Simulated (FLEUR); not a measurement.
# Li2CuO2: parallel and opposed starts, part 3 of 3

Aim: find out whether Li2CuO2 carries moments, and which collinear order costs least.

FLEUR MaX-R8.1; LDA (VWN) with U = 6 eV on Cu d; all-electron FLAPW, Dirac cores, scalar-relativistic bands.

So far. Step 2 (Start 1: ferro +): After 22 cycles the largest moment stands at 0.668 μB. Step 3 (Order 2, typed as antiferro q=(1/2,1/2,1/2) +-): It lies 3.12 meV a seeded atom under the first start, and its largest moment is 0.664 μB against 0.668 μB.

## (5) Spin–orbit coupling, moments along [001]

Level of this step: LDA (VWN) with U = 6 eV on Cu d; all-electron FLAPW, Dirac cores, scalar-relativistic bands with spin-orbit coupling (FLEUR).

Spin–orbit coupling ties the spins to the lattice and lets orbital moments form.

A new self-consistent run of the start antiferro q=(1/2,1/2,1/2) +-, with the moments along z.

The input, inp.xml:

```
<?xml version="1.0" encoding="UTF-8" standalone="no"?>
<fleurInput fleurInputVersion="0.39">
   <comment>
      Li2CuO2
   </comment>
   <calculationSetup>
      <cutoffs Kmax="4.4" Gmax="13.2" GmaxXC="13.2" numbands="250"/>
      <scfLoop itmax="130" minDistance="0.0001" maxIterBroyd="15" imix="Anderson" alpha="0.05" precondParam="0.0" spinf="2.0" sdNocoIR="T"/>
      <coreElectrons ctail="T" frcor="F" kcrel="0" coretail_lmax="0"/>
      <xcFunctional name="vwn" relativisticCorrections="F"/>
      <magnetism jspins="2"/>
      <soc l_soc="T" theta="0.0" phi="0.0" spav="F"/>
      <expertModes spex="0" secvar="F"/>
      <geometryOptimization l_f="F" forcealpha="1.0" forcemix="BFGS" epsdisp="0.00001" epsforce="0.00001"/>
      <ldaU l_linMix="F" mixParam="0.05" spinf="1.0"/>
   </calculationSetup>
   <cell>
      <bzIntegration valenceElectrons="50.0" mode="hist" fermiSmearingEnergy="0.00293995">
         <kPointListSelection listName="default-1"/>
         <xi:include xmlns:xi="http://www.w3.org/2001/XInclude" href="kpts.xml"> </xi:include>
      </bzIntegration>
      <xi:include xmlns:xi="http://www.w3.org/2001/XInclude" href="sym.xml"> </xi:include>
      <bulkLattice scale="1.0">
         <bravaisMatrix>
            <row-1>   -5.4050324561034113     6.9059474305669610    17.7207177608240372</row-1>
            <row-2>    0.0000000000000000     0.0000000000000000    17.7207177608240372</row-2>
            <row-3>    0.0000000000000000     6.9059474305669610     0.0000000000000000</row-3>
         </bravaisMatrix>
      </bulkLattice>
   </cell>
   <atomSpecies>
      <species name="Lithium (Li)" element="Li" atomicNumber="3">
         <mtSphere radius="1.79" gridPoints="593" logIncrement="0.016"/>
         <atomicCutoffs lmax="6" lnonsphr="4"/>
         <electronConfig flipSpins="F">
            <coreConfig>(1s1/2)</coreConfig>
            <valenceConfig>(2s1/2)</valenceConfig>
            <stateOccupation state="(2s1/2)" spinUp="0.500000" spinDown="0.500000"/>
         </electronConfig>
         <energyParameters s="2" p="2" d="3" f="4"/>
      </species>
      <species name="Copper (Cu1.000" element="Cu" atomicNumber="29">
         <mtSphere radius="1.81" gridPoints="599" logIncrement="0.02"/>
         <atomicCutoffs lmax="8" lnonsphr="6"/>
         <electronConfig flipSpins="F">
            <coreConfig>(1s1/2) (2s1/2) (2p1/2) (2p3/2) (3s1/2) (3p1/2) (3p3/2)</coreConfig>
            <valenceConfig>(4s1/2) (3d3/2) (3d5/2)</valenceConfig>
            <stateOccupation state="(4s1/2)" spinUp="1.0" spinDown="0.0"/>
         </electronConfig>
         <energyParameters s="4" p="4" d="3" f="4"/>
         <ldaU l="2" U="6.0" J="0.0" l_amf="F"/>
      </species>
      <species name="Copper (Cu-1.000" element="Cu" atomicNumber="29">
         <mtSphere radius="1.81" gridPoints="599" logIncrement="0.02"/>
         <atomicCutoffs lmax="8" lnonsphr="6"/>
         <electronConfig flipSpins="F">
            <coreConfig>(1s1/2) (2s1/2) (2p1/2) (2p3/2) (3s1/2) (3p1/2) (3p3/2)</coreConfig>
            <valenceConfig>(4s1/2) (3d3/2) (3d5/2)</valenceConfig>
            <stateOccupation state="(4s1/2)" spinUp="0.0" spinDown="1.0"/>
         </electronConfig>
         <energyParameters s="4" p="4" d="3" f="4"/>
         <ldaU l="2" U="6.0" J="0.0" l_amf="F"/>
      </species>
      <species name="Oxygen (O)" element="O" atomicNumber="8">
         <mtSphere radius="1.79" gridPoints="593" logIncrement="0.018"/>
         <atomicCutoffs lmax="6" lnonsphr="4"/>
         <electronConfig flipSpins="F">
            <coreConfig>(1s1/2)</coreConfig>
            <valenceConfig>(2s1/2) (2p1/2) (2p3/2)</valenceConfig>
            <stateOccupation state="(2p1/2)" spinUp="0.666667" spinDown="0.666667"/>
            <stateOccupation state="(2p3/2)" spinUp="1.333333" spinDown="1.333333"/>
         </electronConfig>
         <energyParameters s="2" p="2" d="3" f="4"/>
      </species>
   </atomSpecies>
   <atomGroups>
      <atomGroup species="Lithium (Li)">
         <relPos label="                   1">.0000000000 .2869000000 1.000/2.000</relPos>
         <relPos label="                   4">.0000000000 -.2869000000 1.000/2.000</relPos>
         <force calculate="T" relaxXYZ="TTT"/>
      </atomGroup>
      <atomGroup species="Lithium (Li)">
         <relPos label="                   2">1.000/2.000 .2869000000 1.000/2.000</relPos>
         <relPos label="                   3">1.000/2.000 -.2869000000 1.000/2.000</relPos>
         <force calculate="T" relaxXYZ="TTT"/>
      </atomGroup>
      <atomGroup species="Copper (Cu1.000">
         <relPos label="                   5">.0000000000 .0000000000 1.000/2.000</relPos>
         <force calculate="T" relaxXYZ="TTT"/>
      </atomGroup>
      <atomGroup species="Copper (Cu-1.000">
         <relPos label="                   6">1.000/2.000 .0000000000 1.000/2.000</relPos>
         <force calculate="T" relaxXYZ="TTT"/>
      </atomGroup>
      <atomGroup species="Oxygen (O)">
         <relPos label="                   7">.0000000000 .3577000000 .0000000000</relPos>
         <relPos label="                   9">.0000000000 -.3577000000 .0000000000</relPos>
         <force calculate="T" relaxXYZ="TTT"/>
      </atomGroup>
      <atomGroup species="Oxygen (O)">
         <relPos label="                   8">1.000/2.000 .3577000000 .0000000000</relPos>
         <relPos label="                  10">1.000/2.000 -.3577000000 .0000000000</relPos>
         <force calculate="T" relaxXYZ="TTT"/>
      </atomGroup>
   </atomGroups>
   <output dos="F" band="F" slice="F">
      <bandDOS minEnergy="-.5*Htr" maxEnergy="0.5*Htr" sigma="0.015" storeEVData="T"/>
      <plotting iplot="0" polar="F">
         <plot TwoD="T" vec1="  1.0  0.0  0.0" vec2="  0.0  1.0  0.0" vec3="  0.0  0.0  1.0" zero="  0.0  0.0  0.0" file="plot"/>
      </plotting>
      <moessbauerParams electricFieldGradient="F" isomerShift="F" coreHyperfine="F" valenceHyperfine="F"/>
   </output>
</fleurInput>
```

The input, crystal.txt:

```
Li2CuO2
&input film=F cartesian=F /
-2.86022000000  3.65447000000  9.37740000000
0.00000000000  0.00000000000  9.37740000000
0.00000000000  3.65447000000  0.00000000000
1.8897261246
1.0 1.0 1.0

10
3 0.00000000000  0.28690000000  0.50000000000
3 0.50000000000  0.28690000000  0.50000000000
3 0.50000000000  0.71310000000  0.50000000000
3 0.00000000000  0.71310000000  0.50000000000
29 0.00000000000  0.00000000000  0.50000000000 : 1.000
29 0.50000000000  0.00000000000  0.50000000000 : -1.000
8 0.00000000000  0.35770000000  0.00000000000
8 0.50000000000  0.35770000000  0.00000000000
8 0.00000000000  0.64230000000  0.00000000000
8 0.50000000000  0.64230000000  0.00000000000

&soc 0.0000000 0.0000000 /
&kpt div1=5 div2=10 div3=10 gamma=T /
```

Started as:

```bash
$ OMP_NUM_THREADS=1 inpgen -f crystal.txt > inpgen.log  # inp.xml is then edited as shown
$ OMP_NUM_THREADS=1 mpirun -n 8 fleur_MPI > fleur.log
```

What it wrote:

```text
[banner, memory and clock lines left out]
Welcome to FLEUR        (www.flapw.de)
      MaX-Release 8.1          (www.max-centre.eu)

 ========== k-point set info ==========
 Selected k-point list: default-1
 k-point list type: mesh
 0 x 0 x 0
 Number of k points: 256

 [... set-up left out ...]
 no density matrix found ... skipping LDA+U
 Complex matrix made real
 Complex matrix made real
Nuclear radius smaller than smallest radial mesh point for atom type 1 -- skipping its core isomer shift
Nuclear radius smaller than smallest radial mesh point for atom type 2 -- skipping its core isomer shift
 Reset of history
 Iteration:     1   Distance:      46.39203056 me/bohr^3
Nuclear radius smaller than smallest radial mesh point for atom type 1 -- skipping its core isomer shift
Nuclear radius smaller than smallest radial mesh point for atom type 2 -- skipping its core isomer shift
 Iteration:     2   Distance:      29.49093689 me/bohr^3
Nuclear radius smaller than smallest radial mesh point for atom type 1 -- skipping its core isomer shift
Nuclear radius smaller than smallest radial mesh point for atom type 2 -- skipping its core isomer shift
 Iteration:     3   Distance:      25.25140176 me/bohr^3
Nuclear radius smaller than smallest radial mesh point for atom type 1 -- skipping its core isomer shift
Nuclear radius smaller than smallest radial mesh point for atom type 2 -- skipping its core isomer shift
 Iteration:     4   Distance:      19.24875650 me/bohr^3
[... lines left out ...]
 Iteration:     5   Distance:      17.97293616 me/bohr^3
[... lines left out ...]
 Iteration:     6   Distance:       7.87377252 me/bohr^3
[... lines left out ...]
 Iteration:     7   Distance:       7.92691162 me/bohr^3
[... lines left out ...]
 Iteration:     8   Distance:       1.37558650 me/bohr^3
[... lines left out ...]
 Iteration:    15   Distance:       0.02051922 me/bohr^3
[... lines left out ...]
 Iteration:    16   Distance:       0.01345892 me/bohr^3
[... lines left out ...]
 Iteration:    17   Distance:       0.01227850 me/bohr^3
Nuclear radius smaller than smallest radial mesh point for atom type 1 -- skipping its core isomer shift
Nuclear radius smaller than smallest radial mesh point for atom type 2 -- skipping its core isomer shift
 Iteration:    18   Distance:       0.01162567 me/bohr^3
Nuclear radius smaller than smallest radial mesh point for atom type 1 -- skipping its core isomer shift
Nuclear radius smaller than smallest radial mesh point for atom type 2 -- skipping its core isomer shift
 Iteration:    19   Distance:       0.01177772 me/bohr^3
Nuclear radius smaller than smallest radial mesh point for atom type 1 -- skipping its core isomer shift
Nuclear radius smaller than smallest radial mesh point for atom type 2 -- skipping its core isomer shift
 Iteration:    20   Distance:       0.00974886 me/bohr^3

--- out.xml (last complete iteration) ---
<iteration numberForCurrentRun="   20" overallNumber="   20">
         [... left out ...]
         <bandgap value="1.8437580307" units="eV"/>
         <sumValenceSingleParticleEnergies value="-4.2995606474" units="Htr"/>
         <FermiEnergy value="0.1184135364" units="Htr"/>
         [... left out ...]
         <magneticMomentsInMTSpheres units="muBohr">
            <globalMagMoment atomType="1" vec="0.00000   0.00000   0.00630"/>
            <globalMagMoment atomType="2" vec="0.00000   0.00000  -0.00630"/>
            <globalMagMoment atomType="3" vec="0.00000   0.00000   0.66421"/>
            <globalMagMoment atomType="4" vec="0.00000   0.00000  -0.66421"/>
            <globalMagMoment atomType="5" vec="0.00000   0.00000  -0.15086"/>
            <globalMagMoment atomType="6" vec="0.00000   0.00000   0.15086"/>
         </magneticMomentsInMTSpheres>
         <orbitalMomentsInMTSpheres units="muBohr">
            <globalMagMoment atomType="1" vec="0.00000   0.00000   0.00000"/>
            <globalMagMoment atomType="2" vec="0.00000   0.00000   0.00000"/>
            <globalMagMoment atomType="3" vec="0.00000   0.00000   0.04074"/>
            <globalMagMoment atomType="4" vec="0.00000   0.00000  -0.04074"/>
            <globalMagMoment atomType="5" vec="0.00000   0.00000   0.00237"/>
            <globalMagMoment atomType="6" vec="0.00000   0.00000  -0.00237"/>
         </orbitalMomentsInMTSpheres>
         [... left out ...]
         <totalEnergy value="    -3633.8798666001" units="Htr">
            <sumOfEigenvalues value="    -2060.3633823435">
               <coreElectrons value="-2056.0638216961"/>
               <valenceElectrons value="-4.2995606474"/>
            </sumOfEigenvalues>
         [... left out ...]
            <freeEnergy value="-3633.8798666001"/>
            <extrapolationTo0K value="-3633.8798666001"/>
         </totalEnergy>
         [... left out ...]
         <ldaUDensityMatrixConvergence>
            <distance spin="1" distance="0.000233"/>
            <distance spin="2" distance="0.000233"/>
         </ldaUDensityMatrixConvergence>
         <densityConvergence units="me/bohr^3">
            <chargeDensity spin="1" distance="0.0049389680"/>
            <chargeDensity spin="2" distance="0.0049389678"/>
            <overallChargeDensity distance="0.0097488568"/>
            <spinDensity distance="0.0015916681"/>
         </densityConvergence>
      </iteration>
```

Elapsed: 42 min, on 8 MPI ranks of AMD EPYC 7B13 (Zen 3), shared host; peak memory 5.2 GiB.

The run was cut off at its time limit.

After 20 cycles the density distance stands at 0.0097 me/bohr³, above the threshold of 0.0001.

## (6) Outcome

| Property | Result |
| --- | --- |
| lowest state found | antiferromagnetic (typed antiferro q=(1/2,1/2,1/2) +-) |
| largest site spin moment | 0.664 μB |
| next finished state | ferromagnetic, 3.12 meV a seeded atom higher |

What this shows: The lowest state found is antiferromagnetic, reached from the start antiferro q=(1/2,1/2,1/2) +-, with moments up to 0.664 μB. The next finished state costs 3.1 meV a seeded atom. The self-consistent run with spin–orbit coupling gave no result. Only 2 starts were tried; other patterns of signs, canted and longer-period orders were not. Computed site moments are spin alone, inside the muffin-tin sphere; measured ones also hold the orbital part and what lies outside the sphere, and fluctuations can lower them. Core electrons leak out of the spheres (0.12 e), which costs some accuracy.

Comparison with the measured values:

```
        quantity  measured  LDA (VWN) with U = 6 eV on Cu d
moment (Cu) (μB)      0.96                   0.66 (-30.8 %)
```

Measured values from arxiv:cond-mat/0308209 (2003).

How well it matches: The moment is off by -30.8 %. No cell relaxation is part of this session.

[Logs and program files are shortened in this print: banners, set-up blocks, solver, clock and traceback lines can be left out without a mark of their own.]

[Logs are printed without paths, hosts, clocks, repeated set-up lines and the standing remarks that a program may print on its own settings, such as how far it seeks lower states.]

[Hosts, paths, dates, database ids (printed as entryN), source tags and the programs' standing remarks are cut or masked in the printed files.]

[Where a cell is said to come from a database of computed structures, the database is the Materials Project.]
